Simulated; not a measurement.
# Straining CsHS (I4/m): density functionals against G0W0

Does the cheap functional get the change of gap under strain right for CsHS (I4/m)?

Main program and level: unnamed code; a semilocal functional, HSE06 and G0W0, plane waves, PAW.

## Step 1: The starting structure

It takes space group I4/m (No. 87, tetragonal). The conventional cell has a = 8.310 Å, b = 8.310 Å, c = 9.163 Å, α = 90.00°, β = 90.00°, γ = 90.00°. Cs has 4 H at 3.22 Å and 8 S at 3.69 to 3.76 Å nearest. Cs has 4 H at 3.25 Å and 8 S at 3.68 to 3.78 Å nearest. H has 2 S at 1.35 to 2.73 Å and 2 H at 3.02 Å and 4 Cs at 3.22 to 3.25 Å nearest. Nearest to S lie 2 H at 1.35 to 2.73 Å and 8 Cs at 3.68 to 3.78 Å. Farther neighbours and most contacts between anions are not listed.

The start is the Materials Project's (PBE, PBE+U or r2SCAN) relaxed structure. Spin-orbit coupling is left out unless a step names it.

## Step 2: Unstrained: relaxing the ions

Gaps follow bond lengths, so the structure is brought to rest first.

This step: DFT, PBE, plane waves, PAW; PAW set soft_1.

Input file input.yaml:

```yaml
crystal:
  lattice:
    - [-4.154961405, 4.154961405, 4.58144418]
    - [4.154961405, -4.154961405, 4.58144418]
    - [4.154961405, 4.154961405, -4.58144418]
  atoms:
    - { symbol: Cs, position: [0.25, 0.75, 0.5] }
    - { symbol: Cs, position: [0.26720894, 0.26720894, 0.0] }
    - { symbol: Cs, position: [0.73279106, 0.73279106, 0.0] }
    - { symbol: Cs, position: [0.75, 0.25, 0.5] }
    - { symbol: H, position: [0.08607895, 0.24183836, 0.3279173] }
    - { symbol: H, position: [0.24183836, 0.91392105, 0.15575941] }
    - { symbol: H, position: [0.75816164, 0.08607895, 0.84424059] }
    - { symbol: H, position: [0.91392105, 0.75816164, 0.6720827] }
    - { symbol: S, position: [0.24180129, 0.7513229, 0.99312419] }
    - { symbol: S, position: [0.2486771, 0.24180129, 0.49047839] }
    - { symbol: S, position: [0.7513229, 0.75819871, 0.50952161] }
    - { symbol: S, position: [0.75819871, 0.2486771, 0.00687581] }
kpoints:
  mp_grid: { grid: [4, 4, 4] }
hamiltonian:
  xc: pbe
  pseudopotentials: { kind: paw, paw: { folder: soft_1 } }
scf:
  occupations: { method: fermi_dirac, width: 0.02 }
relax:
  f_tol: 0.01
output:
  write_density: true
  write_potential: true
  elf: true
  volumetric_format: npy
```

Launch:

```bash
$ dft run input.yaml --threads 2 --pin off --max-ram 92160MiB --backend cuda --events-out ev --progress --plain --runs-dir out --devices 1 --max-vram 13GiB
```

Numbers of over 12 decimals in the logs are rounded to 6 here.

Output:

```text
GPUs: using 1 of 1 available (devices: 1).
Engine: dft, x86_64-unknown-linux-gnu
Pseudopotentials: kind: paw
Pseudopotential: Cs, paw, valence charge 9, recommended cutoff 420 eV (normal), soft_1/Cs.paw
Pseudopotential: H, paw, valence charge 1, recommended cutoff 420 eV (normal), soft_1/H.paw
Pseudopotential: S, paw, valence charge 6, recommended cutoff 420 eV (normal), soft_1/S.paw
Functional definition: PBE
  parameter kappa = 0.804
  parameter beta = 0.066725
  exchange = pbe_x(kappa = kappa, mu = beta*pi^2/3)
  correlation = pbe_c(beta = beta)
device memory: the entry about to start is reckoned to put 3.1 GiB on a device that reports 39.4 GiB free (of which the cap on the GPU budget leaves the run 13.0 GiB)
GPU FFT provider: cuFFT
GPU libraries: cuBLAS 13.8.2, cuFFT 12.4.0, cuSOLVER 12.3.4
Crystal: 12 atoms, lattice volume = 316.371 Å³
Basis set: ecut = 420 eV, 6211 PW (Γ), exchange–correlation on 100×100×100 points (8 copies of the dense FFT grid, shifted against one another)
Bands: 44, of which v1, the nominal top of the filled ones, is band 32 counted from 1 (31 counted from 0)
Symmetry: 8 space group operations
Space group: I4/m (ITA 87), of the structure as read, at distance tolerance 6.8e-5 Å
k-points: 14 of 64
Non-local potential: Cs, projectors of the file, l = 0: 3, l = 1: 2, l = 2: 2, l = 3: 2
Non-local potential: H, projectors of the file, l = 0: 2, l = 1: 1
Non-local potential: S, projectors of the file, l = 0: 2, l = 1: 2, l = 2: 1
PAW form: soft (Blöchl's): semilocal exchange-correlation on the pseudo side does not see the compensation charge
PAW one-centre angular grid: Cs, 194 points (default); XC on 64 Gauss nodes
PAW one-centre angular grid: H, 110 points (default); XC on 64 Gauss nodes
PAW one-centre angular grid: S, 110 points (default); XC on 64 Gauss nodes
Initial density: superposition of atomic densities (chi_scale 0.1, normalization cell, long waves kept (reshape's long-wave potential 0.00 eV rms))
Initial wavefunctions: pseudopotential atomic-orbital guess
GPU buffer pool allocated for 125000 grid points (all kernels)
GPU transforms: local potential and band sums: pruned to the plane-wave sphere, on 50×50×50
Functional: x = pbe(κ = 0.804, μ = 0.219515), c = pbe(β = 0.066725)
SCF iter   1: F=—  HF=-26365.153870 eV  |F-HF|=—  |Δ(HF+E_count)|=         —  Δρ=2.94e-2  dr2=1.93e0  ethr=3.10e-3  ⟨swp⟩=13.4  Hψ=3913  notcnv=0  defer=1
preconditioner: auto → Resta (q_TF=auto, 2.090 Å⁻¹)  ε∞=3.1  [insulator: Δε(μ)=3.289 eV  Ē_g=10.854 eV  σ=0.020 eV  W_gap=1.00  n_scr=50 (ndim 8)  ℏωp=15.6 eV  f_vac=0.001  D(μ)=0.00/eV (n_scr^D=0)  ε∞_Penn≈3.1]
SCF iter   2: F=—  HF=-26364.840197 eV  |F-HF|=—  |Δ(HF+E_count)|=   3.14e-1  Δρ=1.48e-2  dr2=5.37e-1  ethr=3.01e-3  ⟨swp⟩=1.4  Hψ=744  notcnv=0  defer=19
[...]
device memory: the entry about to start is reckoned to put 3.6 GiB (of the 3.7 GiB reckoned in all, the device holds 0.1 GiB already) on a device that reports 40.2 GiB free (of which the cap on the GPU budget leaves the run 12.9 GiB)
NSCF: frozen V_eff on 14 k-points
[...]
SCF converged after 5 iterations
Free energy (F): -26364.803017 eV
Harris-Foulkes:  -26364.803017 eV  (|F-HF|=3.84e-9)
Internal energy: -26364.803017 eV  (E = F + TS)
E sigma→0 (E₀):  -26364.803017 eV
Fermi energy:    5.343706 eV
--- Per-component energies (eV) ---
  E_band       = -242.283178
  E_kinetic    = 1053.339766
  E_local      = -1470.508685  (includes V_loc(G=0)·N_el)
  E_nonlocal   = 231.350127
  E_hartree    = 472.382914
  E_xc         = -1112.564239
  E_vxc        = -931.118195  (∫ρ·V_xc dr)
  E_paw        = -22677.865461  (= ΣΔE_a)
  E_vpaw       = -70.106476  (= ΣTr[D̂ρ^β])
  E_aug_tail   = -0.003780  (compensation charges beyond the density's cutoff)
  E_ewald      = -2860.933660
  E_smearing   = -0.000000  (= −TS)
  E_closure    = -0.000000  (closes the sum)
  Σ components = -26364.803017   (vs F -26364.803017, Δ=0.00e0)
--- Forces (eV/Å), atoms counted from 1 ---
  atom   1  Cs     0.00000000     0.00000000     0.00000000
  atom   2  Cs     0.00000000     0.00000000    -0.00028770
  atom   3  Cs     0.00000000     0.00000000     0.00028770
  atom   4  Cs     0.00000000     0.00000000     0.00000000
  atom   5  H     -0.00034666     0.00419914    -0.00000000
  atom   6  H     -0.00419914    -0.00034666     0.00000000
  atom   7  H      0.00419914     0.00034666     0.00000000
  atom   8  H      0.00034666    -0.00419914    -0.00000000
  atom   9  S      0.00215772    -0.00008281     0.00000000
  atom  10  S     -0.00008281    -0.00215772     0.00000000
  atom  11  S      0.00008281     0.00215772     0.00000000
  atom  12  S     -0.00215772     0.00008281     0.00000000
  max |Σ_I F_I| component: 3.79e-19 eV/Å
--- Band table (eV; the first three rows and the last of 14) ---
  k-point 0: bands = [... 28 lower, 3.4302, 3.4308, 3.5154, 3.6053, 7.0815, 7.1615, 7.4111, 7.7081, ... 8 higher]
  k-point 1: bands = [... 28 lower, 3.2444, 3.2594, 3.4564, 3.5109, 7.6289, 7.6881, 7.9440, 8.1598, ... 8 higher]
  k-point 2: bands = [... 28 lower, 3.0792, 3.1169, 3.4084, 3.4104, 8.4233, 8.4929, 8.8051, 8.8533, ... 8 higher]
  k-point 13: bands = [... 28 lower, 3.0960, 3.0961, 3.2492, 3.2492, 8.1700, 8.4669, 8.5665, 8.6948, ... 8 higher]
--- Relaxed structure (4 steps of the walk, 4 accepted, 0 SCFs on fresh bases) ---
  F+E_penalty+E_count = -26364.80301706 eV   max|allowed force component| = 4.199e-3 eV/Å
  atoms:
    - { symbol: Cs, position: [0.250000, 0.750000, 0.500000] }
    - { symbol: Cs, position: [0.270275, 0.270275, 0] }
    - { symbol: Cs, position: [0.729725, 0.729725, 0] }
    - { symbol: Cs, position: [0.750000, 0.250000, 0.500000] }
    - { symbol: H, position: [0.084537, 0.238624, 0.323161] }
    - { symbol: H, position: [0.238624, 0.915463, 0.154087] }
    - { symbol: H, position: [0.761376, 0.084537, 0.845913] }
    - { symbol: H, position: [0.915463, 0.761376, 0.676839] }
    - { symbol: S, position: [0.237494, 0.751098, 0.988592] }
    - { symbol: S, position: [0.248902, 0.237494, 0.486396] }
    - { symbol: S, position: [0.751098, 0.762506, 0.513604] }
    - { symbol: S, position: [0.762506, 0.248902, 0.011408] }
```

It took 15 s on 1 × NVIDIA H100 80GB HBM3 (shared by 6 runs) with 2 threads of AMD EPYC 7R13 (Zen 3), shared host; peak memory 1 GiB.

The steps of the relaxation:

| step | energy less that of the first step (eV) | largest force component (eV/Å) |
| --- | --- | --- |
| 1 | 0.0000 | 0.3111 |
| 2 | -0.0087 | 0.1649 |
| 3 | -0.0111 | 0.0263 |
| 4 | -0.0113 | 0.0042 |

Forces are held to the 8 operations that the run works with; a distortion that breaks them can't arise in this run.

The atoms that moved most (Å):

| atom | dx | dy | dz | length |
| --- | --- | --- | --- | --- |
| S11 | 0.036 | -0.002 | 0.000 | 0.036 |
| S9 | -0.002 | -0.036 | 0.000 | 0.036 |
| S10 | -0.036 | 0.002 | 0.000 | 0.036 |
| S12 | 0.002 | 0.036 | 0.000 | 0.036 |
| H7 | -0.013 | 0.027 | 0.000 | 0.030 |
| H6 | 0.013 | -0.027 | 0.000 | 0.030 |
| H5 | -0.027 | -0.013 | 0.000 | 0.030 |
| H8 | 0.027 | 0.013 | 0.000 | 0.030 |

## Step 3: Unstrained: PBE

Input file input.yaml:

```yaml
crystal:
  lattice:
    - [-4.154961405, 4.154961405, 4.58144418]
    - [4.154961405, -4.154961405, 4.58144418]
    - [4.154961405, 4.154961405, -4.58144418]
  atoms:
    - { symbol: Cs, position: [0.25, 0.75, 0.5] }
    - { symbol: Cs, position: [0.2702754594, 0.2702754594, 0.0] }
    - { symbol: Cs, position: [0.7297245406, 0.7297245406, 0.0] }
    - { symbol: Cs, position: [0.75, 0.25, 0.5] }
    - { symbol: H, position: [0.08453739, 0.2386240677, 0.3231614578] }
    - { symbol: H, position: [0.2386240677, 0.91546261, 0.1540866777] }
    - { symbol: H, position: [0.7613759323, 0.08453739, 0.8459133223] }
    - { symbol: H, position: [0.91546261, 0.7613759323, 0.6768385422] }
    - { symbol: S, position: [0.23749377, 0.7510978029, 0.9885915729] }
    - { symbol: S, position: [0.2489021971, 0.23749377, 0.4863959671] }
    - { symbol: S, position: [0.7510978029, 0.76250623, 0.5136040329] }
    - { symbol: S, position: [0.76250623, 0.2489021971, 0.0114084271] }
kpoints:
  mp_grid: { grid: [4, 4, 4] }
  band_path:
    path:
      - [0.0, 0.0, 0.0]
      - [0.0, 0.0, 0.5]
      - [0.25, 0.25, 0.25]
      - [0.0, 0.5, 0.0]
      - [0.5, 0.5, -0.5]
      - [0.45562182, 0.54437818, -0.45562182]
      - [-0.45562182, 0.45562182, 0.45562182]
      - [-0.41124364, 0.41124364, 0.5]
    npoints: 1
hamiltonian:
  xc: pbe
  pseudopotentials: { kind: paw, paw: { folder: soft_1 } }
scf:
  occupations: { method: fermi_dirac, width: 0.02 }
  n_extra_bands: 8
output:
  eigenvalues: true
  forces: true
  stress: true
  write_density: true
  write_potential: true
  elf: true
  volumetric_format: npy
```

Output:

```text
[...]
GPUs: using 1 of 1 available (devices: 1).
[...]
GPU FFT provider: cuFFT
GPU libraries: cuBLAS 13.8.2, cuFFT 12.4.0, cuSOLVER 12.3.4
Crystal: 12 atoms, lattice volume = 316.371 Å³
Basis set: ecut = 420 eV, 6211 PW (Γ), exchange–correlation on 100×100×100 points (8 copies of the dense FFT grid, shifted against one another)
Bands: 40, of which v1, the nominal top of the filled ones, is band 32 counted from 1 (31 counted from 0)
Symmetry: 8 space group operations
[...]
k-points: 14 of 64
[...]
GPU buffer pool allocated for 125000 grid points (all kernels)
[...]
SCF iter   1: F=—  HF=-26365.157584 eV  |F-HF|=—  |Δ(HF+E_count)|=         —  Δρ=2.88e-2  dr2=1.90e0  ethr=3.10e-3  ⟨swp⟩=14.5  Hψ=3488  notcnv=0
[...]
SCF iter   8: F=-26364.803017 eV  HF=-26364.803017 eV  |F-HF|=1.38e-8  |Δ(HF+E_count)|=   5.92e-7  Δρ=1.82e-6  dr2=1.92e-8  ethr=1.56e-10  ⟨swp⟩=21.3  Hψ=5301  notcnv=0
SCF 1 converged in 8 iterations: F = -26364.803017 eV  dr2 = 1.92e-8
[...]
NSCF: frozen V_eff on 8 k-points
SCF converged after 8 iterations
Free energy (F): -26364.803017 eV
[...]
Internal energy: -26364.803017 eV  (E = F + TS)
E sigma→0 (E₀):  -26364.803017 eV
Fermi energy:    5.343776 eV
[...]
--- Forces (eV/Å), atoms counted from 1 ---
  atom   1  Cs     0.00000000     0.00000000     0.00000000
  atom   2  Cs    -0.00000000     0.00000000    -0.00022430
  atom   3  Cs    -0.00000000     0.00000000     0.00022430
  atom   4  Cs     0.00000000     0.00000000     0.00000000
  atom   5  H     -0.00036514     0.00413262    -0.00000000
  atom   6  H     -0.00413262    -0.00036514     0.00000000
  atom   7  H      0.00413262     0.00036514     0.00000000
  atom   8  H      0.00036514    -0.00413262    -0.00000000
  atom   9  S      0.00208055    -0.00007292     0.00000000
  atom  10  S     -0.00007292    -0.00208055     0.00000000
  atom  11  S      0.00007292     0.00208055     0.00000000
  atom  12  S     -0.00208055     0.00007292     0.00000000
  max |Σ_I F_I| component: 1.30e-18 eV/Å
--- Stress (GPa, compression-positive) ---
        0.446224      -0.000000       0.000000
        0.000000       0.446224       0.000000
        0.000000       0.000000       0.613777
  P = ⅓ Tr σ = 0.5021 GPa (5.021 kbar)
--- Band table (eV; the first three rows and the last of 14) ---
  k-point 0: bands = [... 28 lower, 3.4303, 3.4309, 3.5154, 3.6054, 7.0815, 7.1616, 7.4111, 7.7081, ... 4 higher]
  k-point 1: bands = [... 28 lower, 3.2445, 3.2594, 3.4565, 3.5109, 7.6290, 7.6881, 7.9441, 8.1598, ... 4 higher]
  k-point 2: bands = [... 28 lower, 3.0793, 3.1170, 3.4085, 3.4104, 8.4233, 8.4930, 8.8052, 8.8534, ... 4 higher]
  k-point 13: bands = [... 28 lower, 3.0961, 3.0962, 3.2493, 3.2493, 8.1700, 8.4670, 8.5665, 8.6948, ... 4 higher]
```

The job ended after 14 s (1 × NVIDIA H100 80GB HBM3 (shared by 6 runs) with 2 threads; peak memory 1 GiB).

In the SCF lines HF is the Harris–Foulkes energy and dr2 the Hartree energy of the density residual, in eV; the loop may stop once dr2 is under the threshold and the program's other checks hold. Hψ counts applications of the Hamiltonian.

This step gave:

- pressure: 0.5021 GPa
- gap: 3.476 eV
- valence top at: Γ
- conduction bottom at: Γ
- least direct gap: 3.476 eV

The gap is direct, at Γ.

## Step 4: Unstrained: G0W0

G0W0 replaces the xc potential by the self-energy, built once from these orbitals. Only a window of levels is corrected, while the sums run over the empty bands that the input names. This step takes PAW set soft_1 files.

This step: G0W0 on PBE, plane waves, PAW; PAW set soft_1.

input.yaml, the sections that differ from step 3:

```yaml
kpoints:
  mp_grid: { grid: [2, 2, 2] }
scf:
  occupations: { method: fixed }
gw:
  n_empty_bands: 1064
  ecut_chi: 130.0
  qp_bands: [v4, c4]
  qp_kpoints: band_edges
  screening: { model: contour_deformation }
# crystal, hamiltonian: as in step 3
# output: removed
```

Output:

```text
GPUs: using 1 of 1 available (devices: 1).
[...]
GPU FFT provider: cuFFT
GPU libraries: cuBLAS 13.8.2, cuFFT 12.4.0, cuSOLVER 12.3.4
Crystal: 12 atoms, lattice volume = 316.371 Å³
Basis set: ecut = 420 eV, 6211 PW (Γ)
Bands: 44, of which v1, the nominal top of the filled ones, is band 32 counted from 1 (31 counted from 0)
Symmetry: 8 space group operations
[...]
k-points: 4 of 8
[...]
GPU buffer pool allocated for 125000 grid points (all kernels)
[...]
SCF iter   1: F=—  HF=-26365.075267 eV  |F-HF|=—  |Δ(HF+E_count)|=         —  Δρ=2.89e-2  dr2=1.90e0  ethr=3.10e-3  ⟨swp⟩=6.2  Hψ=731  notcnv=0  defer=37
[...]
SCF iter   8: F=-26364.724887 eV  HF=-26364.724887 eV  |F-HF|=1.06e-8  |Δ(HF+E_count)|=   4.99e-7  Δρ=1.46e-6  dr2=1.15e-8  ethr=1.56e-10  ⟨swp⟩=18.2  Hψ=1211  notcnv=0
SCF 1 converged in 8 iterations: F = -26364.724887 eV  dr2 = 1.15e-8
[...]
G₀W₀ screening: q 1/4
[... further progress lines ...]
[...]
SCF converged after 8 iterations
Free energy (F): -26364.724887 eV
[...]
Internal energy: -26364.724887 eV  (E = F + TS)
E sigma→0 (E₀):  -26364.724887 eV
Fermi energy:    3.620890 eV
[...]
--- Band table (eV) ---
  k-point 0: bands = [... 28 lower, 3.4454, 3.4461, 3.5302, 3.6209, 7.0853, 7.1679, 7.4124, 7.7146, ... 8 higher]
  k-point 1: bands = [... 28 lower, 3.0933, 3.1311, 3.4232, 3.4251, 8.4272, 8.4973, 8.8090, 8.8566, ... 8 higher]
  k-point 2: bands = [... 28 lower, 3.2672, 3.2943, 3.3183, 3.3464, 7.9689, 7.9868, 8.3850, 8.4412, ... 8 higher]
  k-point 3: bands = [... 28 lower, 3.1104, 3.1106, 3.2636, 3.2636, 8.1775, 8.4658, 8.5670, 8.6938, ... 8 higher]
--- G₀W₀: contour deformation, 6 samples at zero and on the imaginary axis and 1 off it, 8 q-points, 1064 empty bands' worth ---
  eigenvalues of the whole cell's RPA ε∞ on this k-mesh (on a slab, of 1 + 4πα/V) = 3.2754, 3.4181, 3.4181; static W/v taken at q = 0 is 0.296741
  bands read: the sum over 1096 bands ends inside a degenerate multiplet in 1 slot, whose members it reads at an even weight; the widest, k=3: bands 1096 to 1097 (counted from 1) at 1/2 each
  gw.qp_kpoints: band_edges: 4 of 4 stored k-points solved, in 1 pass; an edge of the gap read off the rows below is read off those points alone
    ik  band        ε_KS         Σx   Σc(E_QP)       V_xc       Z   E_QP_lin       E_QP  E_QP is
     0    29      3.4454   -17.5893     2.1338   -14.1615  0.7621     2.1208     2.1514  root
     0    30      3.4461   -17.5872     2.1241   -14.1723  0.7622     2.1249     2.1552  root
     0    31      3.5302   -17.7443     2.1624   -14.2632  0.7632     2.1799     2.2115  root
     0    32      3.6209   -17.6295     2.1668   -14.1460  0.7618     2.2730     2.3042  root
     0    33      7.0853    -4.8879    -3.4449    -8.9742  0.8200     7.7316     7.7267  root
     0    34      7.1679    -5.4736    -3.6007    -9.6203  0.8212     7.7174     7.7139  root
     0    35      7.4124    -4.2980    -3.4272    -8.2207  0.8290     7.9109     7.9080  root
     0    36      7.7146    -5.5668    -3.6121    -9.8716  0.8141     8.4133     8.4073  root
[...]
3    33      8.1775    -5.0673    -3.6262    -9.4347  0.8078     8.9261     8.9188  root
     3    34      8.4658    -4.3974    -3.7600    -8.8206  0.8225     9.1353     9.1291  root
     3    35      8.5670    -4.4751    -3.7524    -8.8641  0.8208     9.2093     9.2036  root
     3    36      8.6938    -4.2862    -3.7698    -8.6957  0.8215     9.3395     9.3336  root
```

Elapsed: 20 s, on 1 × NVIDIA H100 80GB HBM3 (shared by 6 runs) with 2 threads; peak memory 2.4 GiB.

Numbers from this step:

```
bands summed                                 : 1096
RPA ε∞ on this mesh (eigenvalues)            : 3.275, 3.418, 3.418
plane waves in the screening matrix          : 1041
q-points in the mesh                         : 8
G0W0 gap on the mesh                         : 5.410 eV
k of the valence top                         : 0, 0, 0
k of the conduction bottom                   : 0, 0, 0
starting gap on the mesh                     : 3.464 eV
Z at the valence top                         : 0.7618
Z at the conduction bottom                   : 0.8212
least direct G0W0 gap on the computed points : 5.410 eV
```

The gap on the mesh goes from 3.46 eV to 5.41 eV, a correction of +1.95 eV, though a band edge has moved to another state.

(Continued in part 2 of 5.)

[Paths, hosts, dates, memory and timing lines, banners, echoed tables and standing remarks are left out of the program output.]

[Logs are printed without paths, hosts, clocks, repeated set-up lines and the standing remarks that a program may print on its own settings, such as how far it seeks lower states.]

[Runs of the session that timed out or met a known fault of the program may be left out.]

[Cells called generated may have been cut or substituted from an entry of the Crystallography Open Database or the Materials Project.]

[Hosts, paths, dates, database ids (printed as entryN), source tags and the programs' standing remarks are cut or masked in the printed files.]
